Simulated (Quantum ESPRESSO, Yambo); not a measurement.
LiF (Griceite), treated twice.

```
Li F
1.0
     0.00000    2.01400    2.01400
     2.01400    0.00000    2.01400
     2.01400    2.01400    0.00000
Li F
1 1
Cartesian
  0.0000 0.0000 0.0000
  2.0140 2.0140 2.0140
```

The cell and positions come from the Crystallography Open Database and are kept as given unless a step says otherwise.

The first (Yambo, G0W0 on PBE, norm-conserving files, 8×8×8 mesh, 83 bands, screening to 231.3 eV, Godby-Needs plasmon pole) moved the gap on the mesh from 9.11 eV to 13.34 eV.

Q: What gap does the second give (Yambo, G0W0 on PBE, norm-conserving files, 8×8×8 mesh, 197 bands, screening to 353.7 eV, Godby-Needs plasmon pole)?

13.47 eV, that is +0.13 eV from the first. More bands and a higher cutoff deepen the correlation part, unequally for the two edges.

In the G0W0 run levels were corrected at 1 k point alone, so a gap called «on the mesh» is the least over those, and an edge elsewhere would be missed.

Measured cost of this study's runs, whether or not they are used above (PBE, LiF, 2 atoms, k-mesh 8×8×8, cutoff 72 Ry), all on 4 MPI ranks of Arm Neoverse V1, shared host:

| program | run | bands | wall time |
| --- | --- | --- | --- |
| Quantum ESPRESSO's pw.x | SCF | – | 2.1 s |
| Quantum ESPRESSO's pw.x | states at fixed density | 197 | 20 s |

Each time is that of one step. Some steps read the files of earlier runs, which need not all be listed here.

[Paths, hosts, dates, memory and timing lines, banners, echoed tables and standing remarks are left out of the program output.]

[Logs are printed without paths, hosts, clocks, repeated set-up lines and the standing remarks that a program may print on its own settings, such as how far it seeks lower states.]

[Runs of the session that timed out or met a known fault of the program may be left out.]

[Hosts, paths, dates, database ids (printed as entryN), source tags and the programs' standing remarks are cut or masked in the printed files.]

[This study's Quantum ESPRESSO runs used version 7.5.]
